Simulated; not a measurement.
# Charge state −2 of O_i (6-fold void) in ZrO2 (P2_1/c)

How does the lattice of ZrO2 (P2_1/c) respond to O_i (6-fold void) at charge −2, and which states lie at the filling edge? The model is a cell of 96 host atoms with 1 O put in.

Calculated with an electronic-structure code; plane-wave PAW DFT, r2SCAN; relaxation and single points of a defect supercell at fixed charge in a uniform background.

## (1) The structure

The cell holds 97 atoms: 32 Zr and 65 O. Its edges and angles: a = 10.304 Å, b = 10.454 Å, c = 10.658 Å, α = 90.0°, β = 99.4°, γ = 90.0°. It derives from ZrO2 (space group P2_1/c). Nearest the centre at fractional (0.042, 0.491, 0.255): O97 at 0.00 Å, Zr28 at 2.04 Å, O59 at 2.04 Å, O30 at 2.04 Å, O29 at 2.04 Å, O60 at 2.07 Å, O8 at 2.25 Å, Zr49 at 2.57 Å. The cell carries charge −2.

Known beforehand: the electronic dielectric constant, principal values (4.99, 5.46, 5.48), and the static one, principal values (17.55, 22.75, 24.92), computed on the host (DFPT, PBEsol, on the r2SCAN cell), and a cell off the functional's own equilibrium shifts the ionic part.

The cell's shortest repeat is 10.3 Å.

## (2) Relaxing the atoms, r2SCAN

Each atom starts 0.05 Å or so off its site in a random direction. Forces are taken at one point at (¼, ¼, ¼). The cell holds 2 electrons more than the neutral one, with a uniform background that keeps it neutral on the whole.

qm2.relax/input.yaml

```yaml
crystal:
  lattice:
    - [5.15224347, 0.0, 0.0017641]
    - [0.0, 5.22701853, 0.0]
    - [-0.87177069, 0.0, 5.25741767]
  atoms:
    - { symbol: Zr, position: [0.72385629, 0.95788826, 0.79024022] }
    - { symbol: Zr, position: [0.72385629, 0.54211174, 0.29024022] }
    - { symbol: Zr, position: [0.27614371, 0.45788826, 0.70975978] }
    - { symbol: Zr, position: [0.27614371, 0.04211174, 0.20975978] }
    - { symbol: O, position: [0.06920478, 0.16631111, 0.84402482] }
    - { symbol: O, position: [0.06920478, 0.33368889, 0.34402482] }
    - { symbol: O, position: [0.55039683, 0.25737203, 0.02209313] }
    - { symbol: O, position: [0.44960317, 0.75737203, 0.47790687] }
    - { symbol: O, position: [0.55039683, 0.24262797, 0.52209313] }
    - { symbol: O, position: [0.44960317, 0.74262797, 0.97790687] }
    - { symbol: O, position: [0.93079522, 0.66631111, 0.65597518] }
    - { symbol: O, position: [0.93079522, 0.83368889, 0.15597518] }
  supercell: [2, 2, 2]
  defects:
    - { interstitial: { symbol: O, position: [0.042245, 0.490765, 0.254874] } }
total_charge: -2
basis:
  ecutwfc: 500
  xc_grid: 2
hamiltonian:
  xc: r2scan
  pseudopotentials: { kind: paw, paw: { folder: soft_1 } }
kpoints:
  mp_grid: { grid: [1, 1, 1], shift: [0.25, 0.25, 0.25] }
scf:
  occupations: { method: fixed }
  max_iter: 60
output:
  forces: true
  charged_corrections:
    epsilon: [[5.41, 0.0, 0.17], [0.0, 5.46, 0.0], [0.17, 0.0, 5.06]]
    static_epsilon: [[24.57, 0.0, 1.56], [0.0, 22.75, 0.0], [1.56, 0.0, 17.9]]
relax:
  f_tol: 0.02
  max_steps: 80
  random_displacement: { amplitude: 0.05, seed: 2527 }
checkpoint:
  write: "../qm2.relax.run"
  compress: false
  write_wavefunctions: true
  write_every: 100000
```

Run with:

```bash
dft run input.yaml --threads 32 --pin off --max-ram 56524MiB --backend cuda --events-out ev --progress --plain --runs-dir out --max-vram 78GiB
```

Numbers of over 12 decimals in the logs are rounded to 6 here.

Log:

```text
[... repeated set-up lines and file paths are left out, and long positions are rounded to six places ...]
Engine: dft, aarch64-unknown-linux-gnu
Pseudopotentials: kind: paw
Pseudopotential: Zr, paw, valence charge 12, recommended cutoff 500 eV (meta_gga), soft_1/Zr.paw
Pseudopotential: O, paw, valence charge 6, recommended cutoff 500 eV (meta_gga), soft_1/O.paw
Functional definition: r2SCAN
  parameter k0 = 0.174
  parameter k1 = 0.065
  parameter a1 = 4.9479
  exchange = r2scan_x(k0 = k0, k1 = k1, a1 = a1)
  correlation = r2scan_c
[...]
Crystal: 97 atoms, lattice volume = 1132.759 Å³
Basis set: ecut = 500 eV, 28759 PW (Γ), exchange–correlation on 160×160×160 points (8 copies of the dense FFT grid, shifted against one another)
Bands: 485, of which v1, the nominal top of the filled ones, is band 388 counted from 1 (387 counted from 0)
Symmetry: 1 space group operations
k-points: 1
Non-local potential: Zr, projectors of the file, l = 0: 3, l = 1: 2, l = 2: 2, l = 3: 1
Non-local potential: O, projectors of the file, l = 0: 2, l = 1: 2, l = 2: 1
PAW form: soft (Blöchl's): semilocal exchange-correlation on the pseudo side does not see the compensation charge
PAW frozen core: Zr, regenerated for the run's functional (the file was generated under x = pbe(κ = 0.804, μ = 0.219515), c = pbe(β = 0.066725))
PAW frozen core: O, regenerated for the run's functional (the file was generated under x = pbe(κ = 0.804, μ = 0.219515), c = pbe(β = 0.066725))
PAW one-centre angular grid: Zr, 590 points (default); XC on 160 Gauss nodes
PAW one-centre angular grid: O, 302 points (default); XC on 160 Gauss nodes
Initial density: superposition of atomic densities (chi_scale 0.1, normalization cell, long waves kept (reshape's long-wave potential 0.28 eV rms))
Initial wavefunctions: pseudopotential atomic-orbital guess
[...]
Functional: x = r2scan, c = r2scan; τ floored in thin density (d = 2e-4 eV/Å³)
SCF iter   1: F=—  HF=-171351.490252 eV  |F-HF|=—  |Δ(HF+E_count)|=         —  Δρ=6.61e-2  dr2=5.78e1  dr2_τ=8.54e0  ethr=3.10e-3  ⟨swp⟩=5.0  Hψ=1340  notcnv=0  defer=93
preconditioner: auto → Resta (q_TF=auto, 2.562 Å⁻¹)  ε∞=5.2  [insulator: Δε(μ)=0.080 eV  Ē_g=12.319 eV  n_scr=316 (ndim 8)  ℏωp=25.2 eV  f_vac=0.000  ε∞_Penn≈5.2]
SCF iter   2: F=—  HF=-171357.684562 eV  |F-HF|=—  |Δ(HF+E_count)|=    6.19e0  Δρ=5.14e-2  dr2=2.99e1  dr2_τ=2.89e0  ethr=3.10e-3  ⟨swp⟩=4.0  Hψ=788  notcnv=0  defer=93
[...]
SCF iter  15: F=-171356.711171 eV  HF=-171356.711175 eV  |F-HF|=4.05e-6  |Δ(HF+E_count)|=   7.13e-6  Δρ=1.74e-5  dr2=4.76e-6  dr2_τ=1.38e-7  ethr=1.29e-9  ⟨swp⟩=3.0  Hψ=1277  notcnv=0
SCF 1 converged in 15 iterations: F = -171356.711171 eV  dr2 = 4.76e-6
  greatest PAW one-centre occupation: 1.005 electrons in one spin orbital (limit 2), on the Zr atom at site 27 (counted from 0), in its partial waves of l = 0
relax step   1: F+E_penalty+E_count = -171356.71117102 eV  Δ(F+E_penalty+E_count) = +0.000e0 eV  max|allowed force component| = 4.531e0 eV/Å  Δτ_max = 0.0000 Å  (15 SCF iters, dr2 threshold 1.00e-5 eV, accepted)
[... the SCF cycles and remarks between the steps are left out from here to the last step ...]
relax step   2: F+E_penalty+E_count = -171362.08285670 eV  Δ(F+E_penalty+E_count) = -5.372e0 eV  max|allowed force component| = 2.715e0 eV/Å  Δτ_max = 0.1949 Å  (7 SCF iters, dr2 threshold 1.00e-4 eV, accepted)
relax step   3: F+E_penalty+E_count = -171363.92630924 eV  Δ(F+E_penalty+E_count) = -1.843e0 eV  max|allowed force component| = 1.184e0 eV/Å  Δτ_max = 0.1967 Å  (6 SCF iters, dr2 threshold 1.00e-4 eV, accepted)
[...]
SCF 4 converged in 6 iterations: F = -171364.854537 eV  dr2 = 5.77e-5
[...]
relax step   4: F+E_penalty+E_count = -171364.85453697 eV  Δ(F+E_penalty+E_count) = -9.282e-1 eV  max|allowed force component| = 1.061e0 eV/Å  Δτ_max = 0.2000 Å  (6 SCF iters, dr2 threshold 1.00e-4 eV, accepted)
[...]
SCF 5 converged in 7 iterations: F = -171365.450846 eV  dr2 = 3.68e-6
[...]
SCF 6 converged in 7 iterations: F = -171365.616358 eV  dr2 = 2.52e-6
[...]
SCF 7 converged in 7 iterations: F = -171365.627606 eV  dr2 = 4.38e-7
[...]
SCF 8 converged in 6 iterations: F = -171365.627705 eV  dr2 = 3.89e-7
[...]
SCF 9 converged in 5 iterations: F = -171365.629534 eV  dr2 = 1.20e-6
[...]
SCF 10 converged in 3 iterations: F = -171365.629535 eV  dr2 = 9.75e-8
[...]
SCF 11 converged in 2 iterations: F = -171365.629535 eV  dr2 = 2.37e-8
[...]
- { symbol: Zr, position: [0.139278, 0.527829, 0.613528] }
    - { symbol: O, position: [0.033458, 0.577018, 0.935413] }
    - { symbol: O, position: [0.028563, 0.644339, 0.707561] }
    - { symbol: O, position: [0.270369, 0.622103, 0.513311] }
    - { symbol: O, position: [0.223470, 0.876135, 0.740814] }
    - { symbol: O, position: [0.275523, 0.623474, 0.766237] }
    - { symbol: O, position: [0.224383, 0.871560, 0.992840] }
    - { symbol: O, position: [0.466897, 0.834743, 0.823901] }
    - { symbol: O, position: [0.467850, 0.913619, 0.576159] }
    - { symbol: Zr, position: [0.890974, 0.492884, 0.388034] }
    - { symbol: Zr, position: [0.858262, 0.266661, 0.144975] }
    - { symbol: Zr, position: [0.641363, 0.232770, 0.354539] }
    - { symbol: Zr, position: [0.635202, 0.020262, 0.102020] }
    - { symbol: O, position: [0.535956, 0.083965, 0.421102] }
    - { symbol: O, position: [0.534946, 0.165930, 0.170897] }
    - { symbol: O, position: [0.771663, 0.129159, 0.006848] }
    - { symbol: O, position: [0.725415, 0.380361, 0.233867] }
    - { symbol: O, position: [0.773110, 0.118277, 0.258093] }
    - { symbol: O, position: [0.728043, 0.371346, 0.487160] }
    - { symbol: O, position: [0.954037, 0.313089, 0.334603] }
    - { symbol: O, position: [0.959604, 0.411005, 0.078094] }
    - { symbol: Zr, position: [0.861683, 0.476369, 0.893383] }
    - { symbol: Zr, position: [0.863865, 0.273509, 0.637526] }
    - { symbol: Zr, position: [0.637171, 0.227718, 0.851188] }
    - { symbol: Zr, position: [0.640302, 0.018521, 0.601070] }
    - { symbol: O, position: [0.531563, 0.083027, 0.919872] }
    - { symbol: O, position: [0.533417, 0.163246, 0.670598] }
    - { symbol: O, position: [0.777703, 0.127788, 0.508553] }
    - { symbol: O, position: [0.725509, 0.374832, 0.734699] }
    - { symbol: O, position: [0.775197, 0.119983, 0.756501] }
    - { symbol: O, position: [0.722253, 0.371373, 0.983653] }
    - { symbol: O, position: [0.966884, 0.335139, 0.821779] }
    - { symbol: O, position: [0.972559, 0.417152, 0.569582] }
    - { symbol: Zr, position: [0.860747, 0.977611, 0.390953] }
    - { symbol: Zr, position: [0.861031, 0.776163, 0.136166] }
    - { symbol: Zr, position: [0.638120, 0.726047, 0.352854] }
    - { symbol: Zr, position: [0.639761, 0.521191, 0.103660] }
    - { symbol: O, position: [0.529663, 0.583351, 0.420843] }
    - { symbol: O, position: [0.534429, 0.664178, 0.172171] }
    - { symbol: O, position: [0.774957, 0.628570, 0.007520] }
    - { symbol: O, position: [0.721812, 0.878517, 0.233034] }
    - { symbol: O, position: [0.779180, 0.625794, 0.257259] }
    - { symbol: O, position: [0.727125, 0.870259, 0.482461] }
    - { symbol: O, position: [0.962712, 0.838889, 0.316869] }
    - { symbol: O, position: [0.957644, 0.930877, 0.075161] }
    - { symbol: Zr, position: [0.862467, 0.978871, 0.888722] }
    - { symbol: Zr, position: [0.872418, 0.760391, 0.639305] }
    - { symbol: Zr, position: [0.638135, 0.726524, 0.849383] }
    - { symbol: Zr, position: [0.637866, 0.517419, 0.599840] }
    - { symbol: O, position: [0.533238, 0.584314, 0.921708] }
    - { symbol: O, position: [0.531198, 0.662479, 0.670580] }
    - { symbol: O, position: [0.767142, 0.626644, 0.508740] }
    - { symbol: O, position: [0.729149, 0.873270, 0.730711] }
    - { symbol: O, position: [0.772842, 0.616672, 0.758500] }
    - { symbol: O, position: [0.723673, 0.871253, 0.981512] }
    - { symbol: O, position: [0.966593, 0.831723, 0.830584] }
    - { symbol: O, position: [0.967088, 0.912838, 0.577851] }
    - { symbol: O, position: [0.055606, 0.530539, 0.304583] }
```

It took 14 s on 1 × NVIDIA GB200 with 32 threads of Arm Neoverse V2, shared host; peak memory 2.1 GiB.

Step by step:

| step | energy less that of the first step (eV) | largest force component (eV/Å) |
| --- | --- | --- |
| 1 | 0.0000 | 4.5310 |
| 2 | -5.3717 | 2.7155 |
| 3 | -7.2151 | 1.1843 |
| 4 | -8.1434 | 1.0613 |
| 5 | -8.7397 | 0.5868 |
| 6 | -8.9052 | 0.1604 |
| 7 | -8.9164 | 0.0946 |
| 8 | -8.9165 | 0.0834 |
| 9 | -8.9184 | 0.0117 |
| 10 | -8.9184 | 0.0116 |

The atoms that moved most (Å, from the sites as typed, ahead of the random displacement, the mean shift of all atoms taken out):

| atom | dx | dy | dz | length |
| --- | --- | --- | --- | --- |
| O29 | -0.368 | 0.689 | 0.620 | 0.997 |
| O97 | 0.053 | 0.416 | 0.520 | 0.667 |
| O42 | -0.122 | -0.236 | 0.371 | 0.456 |
| O30 | 0.147 | 0.335 | -0.260 | 0.449 |
| Zr49 | 0.314 | 0.145 | -0.078 | 0.355 |
| O59 | -0.126 | -0.210 | 0.066 | 0.254 |
| Zr28 | -0.145 | 0.000 | 0.172 | 0.225 |
| Zr86 | 0.121 | -0.112 | -0.064 | 0.177 |

The largest force component ends at 0.0116 eV/Å, within the tolerance of 0.02 eV/Å. The energy fell by 8.92 eV, counted from the randomly displaced start.

Neighbours of O97 at the end:

| atom | distance (Å) |
| --- | --- |
| Zr49 | 2.078 |
| Zr27 | 2.128 |
| Zr28 | 2.194 |
| O29 | 2.369 |
| O30 | 2.419 |
| O59 | 2.545 |
| O8 | 2.609 |
| O33 | 2.617 |

## (3) Single point on the relaxed structure

The relaxed structure is kept and the sampling changed to a 2×2×2 shifted mesh. This run also reports how far each state near the gap is spread.

The sampling is now a 2×2×2 shifted mesh.

qm2.point/input.yaml

```yaml
crystal:
  checkpoint: "../qm2.relax.run"
  host: checkpoint
total_charge: -2
basis:
  ecutwfc: 500
  xc_grid: 2
hamiltonian:
  xc: r2scan
  pseudopotentials: { kind: paw, paw: { folder: soft_1 } }
kpoints:
  mp_grid: { grid: [2, 2, 2], shift: [0.5, 0.5, 0.5] }
scf:
  occupations: { method: fermi_dirac, width: 0.01 }
  max_iter: 60
output:
  forces: true
  eigenvalues: true
  charged_corrections:
    epsilon: [[5.41, 0.0, 0.17], [0.0, 5.46, 0.0], [0.17, 0.0, 5.06]]
    static_epsilon: [[24.57, 0.0, 1.56], [0.0, 22.75, 0.0], [1.56, 0.0, 17.9]]
    defect_position: [0.042245, 0.490765, 0.254874]
  eigenstates: { localisation: true }
  populations: true
  band_densities: [{ bands: [v1, v1] }, { bands: [c1, c1] }]
  write_density: true
  write_potential: true
  volumetric_format: npy
checkpoint:
  read: "../qm2.relax.run"
  write: "../qm2.point.run"
  compress: false
  write_wavefunctions: false
  write_every: 100000
```

Log:

```text
crystal.checkpoint: the structure is that of <dir>, a `relax` run, at its step 10: its result, under r2scan at a charge of -2 e; 97 atoms read, 0 with a starting moment; crystal.structure_sha256 for t [...]
[...]
Crystal: 97 atoms, lattice volume = 1132.759 Å³
Basis set: ecut = 500 eV, 28759 PW (Γ), exchange–correlation on 160×160×160 points (8 copies of the dense FFT grid, shifted against one another)
Bands: 485, of which v1, the nominal top of the filled ones, is band 388 counted from 1 (387 counted from 0)
[...]
k-points: 4 of 8 (time reversal used)
[...]
SCF iter   3: F=—  HF=-171365.618088 eV  |F-HF|=—  |Δ(HF+E_count)|=   1.50e-7  Δρ=8.97e-6  dr2=5.58e-7  dr2_τ=5.24e-8  ethr=3.53e-10  ⟨swp⟩=2.0  Hψ=2856  notcnv=0
SCF iter   4: F=-171365.618088 eV  HF=-171365.618088 eV  |F-HF|=7.42e-9  |Δ(HF+E_count)|=   3.06e-8  Δρ=1.70e-6  dr2=2.23e-8  dr2_τ=2.68e-9  ethr=1.29e-11  ⟨swp⟩=9.8  Hψ=12535  notcnv=0
SCF 1 converged in 4 iterations: F = -171365.618088 eV  dr2 = 2.23e-8
[...]
SCF converged after 4 iterations
Free energy (F): -171365.618088 eV
[...]
Fermi energy:    12.449936 eV
[...]
--- Löwdin populations: 97 sites ---
[...]
spilling = 0.004240 (of n_electrons = 776.000000)
--- Band densities, each state counted as filled ---
[...]
```

It took 5.5 s on 1 × NVIDIA GB200 with 32 threads; peak memory 3 GiB.

Under r2SCAN at a 2×2×2 shifted mesh the largest force component on this structure is 0.01 eV/Å.

From eigenstates.tsv, first k-point; energies on the run's zero. The participation number counts the atoms that a state is spread over, of 97; bands count from 0.

| spin | band | energy (eV) | occupation | participation | largest share on | share |
| --- | --- | --- | --- | --- | --- | --- |
| both | 382 | 9.809 | 2.00 | 49.1 | O11 | 0.04 |
| both | 383 | 9.880 | 2.00 | 22.3 | O29 | 0.10 |
| both | 384 | 9.921 | 2.00 | 20.6 | O41 | 0.11 |
| both | 385 | 10.032 | 2.00 | 20.5 | O53 | 0.08 |
| both | 386 | 10.356 | 2.00 | 6.4 | O29 | 0.27 |
| both | 387 | 10.508 | 2.00 | 6.2 | O97 | 0.33 |
| both | 388 | 14.406 | 0.00 | 54.3 | Zr63 | 0.04 |
| both | 389 | 14.512 | 0.00 | 57.3 | Zr62 | 0.04 |
| both | 390 | 14.570 | 0.00 | 48.3 | Zr40 | 0.07 |
| both | 391 | 14.637 | 0.00 | 41.1 | Zr38 | 0.08 |
| both | 392 | 14.737 | 0.00 | 54.9 | Zr75 | 0.04 |

Under r2SCAN at the first k-point of a 2×2×2 shifted mesh, the highest filled state is spread over 6 of 97 atoms, and the lowest empty one, 3.90 eV above it, is spread over 54 of 97 atoms.

From the caveats of place-levels on the r2SCAN run of this state at a 2×2×2 shifted mesh, each cut to its opening words:

- charge −2: it parts from the run at its places by a charge that spreads by about 3 Å along one vector (1.8 Å or more is wide), by its potential at epsilon [[5.41, 0, [...]
- charge −2: its alignment with the host at atomic sites is doubtful: the mean over the far sites moves by -0.0550 eV from their farther parts to their nearer, more than [...]
- charge −2: its displacements don't fall off away from the defect: farther atoms stand 0.037 Å off the host's places

## (4) Summary of results

```json
{
 "charge": "−2",
 "total moment": "none, the run has no spin polarisation",
 "energy gained in the first finished relaxation of this state as set up": "8.92 eV, from the start as set up",
 "largest displacement from the places given at the start": "1.00 Å",
 "neighbours of O97": "Zr 2.08, Zr 2.13, Zr 2.19, O 2.37, O 2.42, O 2.54 Å",
 "highest filled state at the first k-point": "spread over 6 of 97 atoms",
 "lowest empty state at the first k-point": "3.90 eV above it, spread over 54 of 97 atoms"
}
```

At charge −2 the cell relaxes by 8.92 eV from its start (a figure that depends in part on that start) in its first finished relaxation; after the last one (r2SCAN) atoms stand up to 1.00 Å from the places given at the start; at the first k-point the highest filled state is spread over 6 of 97 atoms and the lowest empty one lies 3.90 eV above it. place-levels (r2SCAN) holds charge −2 at 0 μB (lowest) and 2 μB (3.17 eV over the lowest), and puts (−1/−2) at 1.23 eV (no change of the lowest state) above the valence top, with a gap of 4.16 eV. The energy fell by 8.918 eV from the randomly displaced start; against the sites as typed, O29 ends farthest off, by 1.00 Å, once the mean shift is taken out. O97 ends 0.67 Å from where it was put, so the defect's name tells the start alone. Against a neutral run at the same places, place-levels reads the difference in charge as wide (3.00 Å where it is widest against the cell, wide from 1.76 Å); the carrier so read can be that of either run. Limits: r2SCAN makes the gap too small and tends to spread out bound carriers.

[Logs are printed without paths, hosts, clocks, repeated set-up lines and the standing remarks that a program may print on its own settings, such as how far it seeks lower states.]

[Hosts, paths, dates, database ids (printed as entryN), source tags and the programs' standing remarks are cut or masked in the printed files.]

[A defect's name tells the site on which it was built; relaxed atoms can leave that site.]

[For some hosts the program warned that the k-mesh of the response run may be too coarse for force constants and the static dielectric constant; such warnings are not shown here.]
